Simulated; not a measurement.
**MoS2 (model structure): convergence and level of theory in optics**

Settings are changed, step by step, from a base run on MoS2 (model structure). The structure is a model built here, which may or may not match a known phase.

Main program and level: unnamed code; DFT, PBE, plane-wave PAW, default files, scalar-relativistic, independent-particle optical response without local fields.

**1. The starting structure**

The cell holds 3 atoms: 1 Mo and 2 S. Cell: a = 3.093 Å, b = 3.093 Å, c = 29.962 Å, α = 90.0°, β = 90.0°, γ = 120.0°. All Se replaced by S in a single layer of MoSe2. Vacuum lies along c. The height across the vacuum is the one that the program set for its solve, not the one typed.

**2. Relaxation**

Spectra hang on bond lengths, so the cell is first brought to its minimum.

This step: DFT, PBE, plane-wave PAW, default files, scalar-relativistic, relaxation.

Input file input.yaml:

```yaml
crystal:
  lattice:
    - [3.09347742, 0.0, 0.0]
    - [-1.5467387, 2.67903003, 0.0]
    - [0.0, 0.0, 19.30763106]
  atoms:
    - { symbol: Mo, position: [0.0, 0.0, 0.50004105] }
    - { symbol: S, position: [0.33333333, 0.66666667, 0.57978623] }
    - { symbol: S, position: [0.33333333, 0.66666667, 0.42021377] }
  periodic: [true, true, false]
kpoints:
  mp_grid: { grid: [10, 10, 1] }
scf:
  occupations: { method: fermi_dirac, width: 0.05 }
hamiltonian:
  xc: pbe
  pseudopotentials: { kind: paw }
output:
  forces: true
  stress: true
relax:
  f_tol: 0.02
  max_steps: 50
  cell: {}
```

Started as:

```console
$ dft run input.yaml --threads 4 --pin off --max-ram 8192MiB --backend cpu --events-out ev --progress --plain --runs-dir out
```

Numbers of over 12 decimals in the logs are rounded to 6 here.

Output:

```text
[...]
F+E_penalty+E_count = -6762.81605523 eV   max|allowed force component| = 1.814e-3 eV/Å   (the final SCF, on the basis selected at the relaxed cell)
  cell:  # Å, volume = 263.1781 Å³
    - [3.184745, -5.943839638608132e-9, 0]
    - [-1.592372, 2.758070, 0]
    - [0, 0, 29.961932]
  atoms:
    - { symbol: Mo, position: [-4.9340576389599136e-17, -2.4667976890295017e-17, 0.322212] }
    - { symbol: S, position: [0.333333, 0.666667, 0.374369] }
    - { symbol: S, position: [0.333333, 0.666667, 0.270054] }
[key lines of the parts left out:]
SCF converged after 8 iterations
Free energy (F): -6762.816055 eV
Fermi energy:    -5.065416 eV
P = ½ c Tr σ = -0.0070 N/m
```

It took 6.7 s on 4 threads of Intel Xeon Platinum 8375C at 2.90GHz (Ice Lake), shared host; peak memory 0.57 GiB; 24 s of CPU time.

With the open boundary the program solves in a cell lengthened to 30.0 Å along the normal; volumes below are of that cell.

The steps of the relaxation:

```tsv
step	energy less that of the first step (eV)	largest force component (eV/Å)	volume (Å³)
1	0.0000	1.1100	248.31
2	-0.1348	0.0434	264.26
3	-0.1352	0.0435	262.83
4	-0.1353	0.0017	263.18
5*	-0.1357	0.0018	263.18
```

Relaxation steps marked * repeat the geometry before them on a plane-wave basis chosen anew for their cell, so energy and pressure can jump there.

Forces are held to the 6 operations that the run works with; a distortion that breaks them can't arise in this run.

```tsv
cell as run	before	after	change
a (Å)	3.093	3.185	+3.0 %
b (Å)	3.093	3.185	+3.0 %
```

The atoms that moved most (Å, along periodic axes as changes of fractional coordinates times the final cell, across vacuum about the mean position):

```tsv
atom	dx	dy	dz	length
S2	0.000	0.000	0.023	0.023
S3	0.000	0.000	-0.022	0.022
```

The relaxed structure:

```xyz
3
Lattice="3.1847 0.0000 0.0000 -1.5924 2.7581 0.0000 0.0000 0.0000 29.9619" Properties=species:S:1:pos:R:3
Mo    0.0000    0.0000    9.6541
S     0.0000    1.8387   11.2168
S     0.0000    1.8387    8.0913
```

The relaxation ends with a largest force component of 0.0018 eV/Å.

**3. Spectrum**

The spectrum is a sum over vertical transitions between filled and empty bands at the fixed density, so many empty bands are needed.

This step: DFT, PBE, plane-wave PAW, default files, scalar-relativistic, independent-particle optical response without local fields.

Input file input.yaml:

```yaml
crystal:
  lattice:
    - [3.1847449197, -5.9e-09, 0.0]
    - [-1.5923724547, 2.758070008, 0.0]
    - [0.0, 0.0, 18.13]
  atoms:
    - { symbol: Mo, position: [0.0, 0.0, 0.5000000411] }
    - { symbol: S, position: [0.3333333333, 0.6666666667, 0.5861968838] }
    - { symbol: S, position: [0.3333333333, 0.6666666667, 0.4138031162] }
kpoints:
  mp_grid: { grid: [10, 10, 1] }
scf:
  occupations: { method: fixed }
hamiltonian:
  xc: pbe
  pseudopotentials: { kind: paw }
output:
  optics:
    e_range: [0, 10]
    de: 0.05
    sigma: 0.1
    nscf_kmesh: { grid: [18, 18, 1] }
    bands: { spectra_wanted_up_to: 10 }
```

Output:

```text
[...]
Crystal: 3 atoms, lattice volume = 159.249 Å³
Basis set: ecut = 420 eV, 3121 PW (Γ)
Bands: 17, of which v1, the nominal top of the filled ones, is band 13 counted from 1 (12 counted from 0)
[...]
k-points: 14 of 100 (time reversal used)
[...]
SCF 1 converged in 9 iterations: F = -6762.816223 eV  dr2 = 3.70e-12
[...]
SCF converged after 9 iterations
Free energy (F): -6762.816223 eV
[...]
Fermi energy:    -0.497216 eV
[...]
(head of the table of spectra)
# eps_inf(xx yy zz) = 6.084334 6.084334 3.510638
# eps_inf_bands = all
# eps_inf_summed_bands(xx yy zz) = 6.037885 6.037885 3.467278
# eps_inf_completed(xx yy zz) = 6.084334 6.084334 3.510638
# k_sum = mesh_cells
# eps2_relative_error = 0.0008
# eps_inf_relative_error = 0.0039
# f_sum_n_eff(xx yy zz) = 18.471729 18.471729 18.733726 of n_electrons = 26.000000
# f_sum_n_eff_momentum_only(xx yy zz) = 19.592259 19.592259 19.875135
# n_bands = 32
# n_bands_set_by = photon_energy
# valid_up_to_ev = 13.118064
# evaluated_top_ev = 77.300000
# all_electron_strengths = true
# band_completion = completed
# lanczos_steps = 11
# wanted_up_to_ev = 10.000000
# change_inside_cells = 0.0012 (estimated)
```

Elapsed: 11 s, on 4 threads; peak memory 0.88 GiB.

Read-outs, printed or worked out from the files:

| Item | Value |
| --- | --- |
| static polarisability along x | 7.335 Å |
| onset (0.5 % absorbance, or the direct gap if higher) | 1.675 eV |
| strongest absorbance peak | 2.850 eV |
| peak absorbance | 29.40 % |
| least direct gap on the mesh | 1.675 eV |
| bands summed | 32 |
| spectra valid up to | 13.12 eV |
| program's estimate of the k-sum error in Im epsilon | 0.08 % |
| electrons in the f-sum | 18.47 |

The absorbance of the free sheet, E ∥ x or y has structure finer than the step of the table below, so its rows give means over 0.5 eV, whole bins alone (the curve runs from 0 to 10 eV). Peaks (eV: height): 2.85: 29.4, 4.35: 18.9, 6.25: 16.3, 7.70: 9.85.

Absorbance of the free sheet, E ∥ x or y against photon energy; means over each step:

photon energy (eV), absorbance of the free sheet, E ∥ x or y (%) and a bar:
```
      1.0        0.0 
      1.5        0.7 #
      2.0        4.6 #######
      2.5       13.1 ####################
      3.0       19.8 ##############################
      3.5       14.9 ######################
      4.0       15.0 #######################
      4.5       16.7 #########################
      5.0       15.5 #######################
      5.5       12.6 ###################
      6.0       14.8 ######################
      6.5       11.2 #################
      7.0        8.8 #############
      7.5        9.0 ##############
      8.0        4.7 #######
      8.5        4.4 #######
      9.0        8.2 ############
      9.5        9.2 ##############
```

**4. Biaxial strain, x -2.0 %, y -2.0 %**

Deforming the cell changes overlaps and with them gaps and oscillator strengths.

Changes to input.yaml since step 3:

```diff
@@ -2,4 +2,4 @@
   lattice:
-    - [3.1847449197, -5.9e-09, 0.0]
-    - [-1.5923724547, 2.758070008, 0.0]
+    - [3.1210500213, -5.8e-09, 0.0]
+    - [-1.5605250056, 2.7029086079, 0.0]
     - [0.0, 0.0, 18.13]
```

Output:

```text
[...]
Crystal: 3 atoms, lattice volume = 152.943 Å³
Basis set: ecut = 420 eV, 2965 PW (Γ)
Bands: 17, of which v1, the nominal top of the filled ones, is band 13 counted from 1 (12 counted from 0)
[...]
k-points: 14 of 100 (time reversal used)
[...]
SCF 1 converged in 10 iterations: F = -6762.769823 eV  dr2 = 2.44e-13
[...]
SCF converged after 10 iterations
Free energy (F): -6762.769823 eV
[...]
Fermi energy:    -0.374621 eV
[...]
(head of the table of spectra)
# eps_inf(xx yy zz) = 5.914945 5.914945 3.561619
# eps_inf_bands = all
# eps_inf_summed_bands(xx yy zz) = 5.869604 5.869604 3.519496
# eps_inf_completed(xx yy zz) = 5.914945 5.914945 3.561619
# k_sum = mesh_cells
# eps2_relative_error = 0.0009
# eps_inf_relative_error = 0.0039
# f_sum_n_eff(xx yy zz) = 18.594786 18.594786 18.869323 of n_electrons = 26.000000
# f_sum_n_eff_momentum_only(xx yy zz) = 19.740721 19.740721 20.030736
# n_bands = 32
# n_bands_set_by = photon_energy
# valid_up_to_ev = 13.355608
# evaluated_top_ev = 77.250000
# all_electron_strengths = true
# band_completion = completed
# lanczos_steps = 11
# wanted_up_to_ev = 10.000000
# change_inside_cells = 0.0012 (estimated)
```

Run time: 13 s. Hardware: 4 threads; peak memory 0.87 GiB.

Numbers from this step:

* static polarisability along x: 7.091 Å
* onset (0.5 % absorbance, or the direct gap if higher): 1.877 eV
* strongest absorbance peak: 2.831 eV
* peak absorbance: 28.53 %
* least direct gap on the mesh: 1.877 eV
* spectra valid up to: 13.36 eV
* program's estimate of the k-sum error in Im epsilon: 0.09 %
* electrons in the f-sum: 18.59

The atoms keep their fractional positions in the strained cell; they aren't relaxed.

The runs together. Absorbance of the free sheet against photon energy; read off at these points:

```tsv
photon energy (eV)	base run (%)	biaxial strain, x -2.0 %, y -2.0 % (%)
1.250	0	0
1.500	0.0283	0
1.750	3.93	0.165
2.000	4.56	4.54
2.250	4.99	4.87
2.500	10.7	5.80
2.750	25.9	25.4
2.850	29.4	28.4
3.000	19.9	20.5
3.250	11.0	16.9
3.500	16.1	14.5
3.600	16.9	17.1
3.750	15.3	19.5
4.000	13.7	14.8
4.250	17.6	15.7
4.350	18.9	19.4
4.450	17.6	20.5
4.500	16.6	19.8
4.750	14.6	15.5
5.000	15.2	15.0
5.150	17.2	16.1
5.250	14.9	16.9
5.500	11.2	12.7
5.750	15.0	14.4
6.000	15.1	14.2
6.250	16.3	14.2
6.500	9.64	15.7
6.750	9.79	10.7
7.000	10.1	11.0
7.250	7.19	9.91
7.500	8.69	7.07
7.750	8.91	8.48
8.000	3.85	7.80
8.250	4.38	6.98
8.500	4.00	3.82
8.750	5.63	6.00
9.000	8.79	8.44
9.250	8.58	7.71
9.500	9.73	9.86
9.750	9.01	8.91
10.000	10.6	10.2
```

The static polarisability goes from 7.34 to 7.09 Å, the least direct gap goes from 1.68 to 1.88 eV, the onset goes from 1.68 to 1.88 eV and the strongest peak goes from 2.85 to 2.83 eV, at about the same cost.

**5. Functional r2SCAN**

Against step 3, at the same geometry, the functional and the cutoff change.

One rung up from the GGA: a meta-GGA.

This step: DFT, r2SCAN, plane-wave PAW, default files, scalar-relativistic, independent-particle optical response without local fields.

Changes to input.yaml since step 4:

```diff
@@ -2,4 +2,4 @@
   lattice:
-    - [3.1210500213, -5.8e-09, 0.0]
-    - [-1.5605250056, 2.7029086079, 0.0]
+    - [3.1847449197, -5.9e-09, 0.0]
+    - [-1.5923724547, 2.758070008, 0.0]
     - [0.0, 0.0, 18.13]
@@ -14,3 +14,3 @@
 hamiltonian:
-  xc: pbe
+  xc: r2scan
   pseudopotentials: { kind: paw }
```

Total energies of two functionals don't compare. The cutoff isn't typed and follows the default for these files.

Output:

```text
[...]
Crystal: 3 atoms, lattice volume = 159.249 Å³
Basis set: ecut = 500 eV, 4057 PW (Γ), exchange–correlation on 96×96×540 points (64 copies of the dense FFT grid, shifted against one another)
Bands: 17, of which v1, the nominal top of the filled ones, is band 13 counted from 1 (12 counted from 0)
[...]
k-points: 14 of 100 (time reversal used)
[...]
SCF 1 converged in 11 iterations: F = -6782.118567 eV  dr2 = 8.42e-13
[...]
SCF converged after 11 iterations
Free energy (F): -6782.118567 eV
[...]
Fermi energy:    -0.664553 eV
[...]
(head of the table of spectra)
# eps_inf(xx yy zz) = 5.684409 5.684409 3.320492
# eps_inf_bands = all
# eps_inf_summed_bands(xx yy zz) = 5.639888 5.639888 3.279170
# eps_inf_completed(xx yy zz) = 5.684409 5.684409 3.320492
# k_sum = mesh_cells
# eps2_relative_error = 0.0009
# eps_inf_relative_error = 0.0039
# f_sum_n_eff(xx yy zz) = 19.343066 19.343066 19.640073 of n_electrons = 26.000000
# f_sum_n_eff_momentum_only(xx yy zz) = 18.598090 18.598090 18.880169
# n_bands = 32
# n_bands_set_by = photon_energy
# valid_up_to_ev = 13.658463
# evaluated_top_ev = 80.050000
# all_electron_strengths = true
# band_completion = completed
# lanczos_steps = 12
# wanted_up_to_ev = 10.000000
# change_inside_cells = 0.0016 (estimated)
```

The job ended after 27 s (4 threads; peak memory 1.2 GiB).

Numbers from this step:

| Quantity | Value |
| --- | --- |
| static polarisability along x | 6.758 Å |
| onset (0.5 % absorbance, or the direct gap if higher) | 1.779 eV |
| strongest absorbance peak | 3.024 eV |
| peak absorbance | 30.81 % |
| least direct gap on the mesh | 1.779 eV |
| spectra valid up to | 13.66 eV |
| electrons in the f-sum | 19.34 |

The runs together. Absorbance of the free sheet against photon energy; read off at these points:

```tsv
photon energy (eV)	base run (%)	functional r2SCAN (%)
1.250	0	0
1.500	0.0283	1.6e-4
1.750	3.93	1.59
2.000	4.56	4.60
2.250	4.99	4.76
2.500	10.7	5.56
2.750	25.9	18.7
2.850	29.4	23.0
3.000	19.9	30.5
3.250	11.0	13.5
3.500	16.1	10.0
3.600	16.9	7.62
3.750	15.3	13.6
4.000	13.7	16.5
4.250	17.6	14.0
4.350	18.9	14.8
4.500	16.6	16.6
4.650	15.0	18.7
4.750	14.6	17.2
5.000	15.2	14.6
5.150	17.2	14.5
5.250	14.9	14.7
5.500	11.2	17.1
5.750	15.0	11.1
6.000	15.1	14.0
6.250	16.3	13.6
6.500	9.64	15.8
6.750	9.79	12.6
7.000	10.1	7.68
7.250	7.19	9.12
7.500	8.69	9.36
7.750	8.91	9.23
8.000	3.85	8.33
8.250	4.38	7.32
8.500	4.00	3.54
8.750	5.63	4.45
9.000	8.79	3.01
9.250	8.58	3.76
9.500	9.73	7.05
9.750	9.01	8.36
10.000	10.6	10.3
```

The static polarisability goes from 7.34 to 6.76 Å, the least direct gap goes from 1.68 to 1.78 eV, the onset goes from 1.68 to 1.78 eV and the strongest peak goes from 2.85 to 3.02 eV, at 2.4 times the base run's time.

**6. The ladder**

Times are for 4 threads of Intel Xeon Platinum 8375C at 2.90GHz (Ice Lake), shared host. Results by setting:

```tsv
no.	run	static polarisability along x (Å)	onset (0.5 % absorbance, or the direct gap if higher) (eV)	strongest absorbance peak (eV)	time	memory (GiB)
1	spectrum	7.335	1.675	2.850	11 s	0.88
2	biaxial strain, x -2.0 %, y -2.0 %	7.091	1.877	2.831	13 s	0.87
3	functional r2SCAN	6.758	1.779	3.024	27 s	1.2
```

**7. Outcome**

```
static polarisability along x                         : 7.34 Å
onset (0.5 % absorbance, or the direct gap if higher) : 1.68 eV
strongest absorbance peak                             : 2.85 eV
peak absorbance                                       : 29.4 %
```

The static polarisability moves most in “functional r2SCAN” (-8 %) and “biaxial strain, x -2.0 %, y -2.0 %” (-3 %). Lines 0.1 eV wide carry a tail of absorption under the direct gap, past the threshold already at 1.58 eV. Across the runs of step 6 the static polarisability along x runs from 6.76 Å (functional r2SCAN) to 7.34 Å (spectrum), while the wall time spans a factor of 2.4. Excitons and phonon-assisted transitions are missing, and so are local fields; PBE gaps are as a rule too small, which pulls the onset down and the polarisability up. In the base run ε includes the program's bounded estimate of what the bands above those summed add. In the base run the cell is 18.1 Å high, and the in-plane polarisability is (ε − 1) times that height over 4π; a run in another cell uses its own height.

[Logs are printed without paths, hosts, clocks, repeated set-up lines and the standing remarks that a program may print on its own settings, such as how far it seeks lower states.]

[Hosts, paths, dates, database ids (printed as entryN), source tags and the programs' standing remarks are cut or masked in the printed files.]
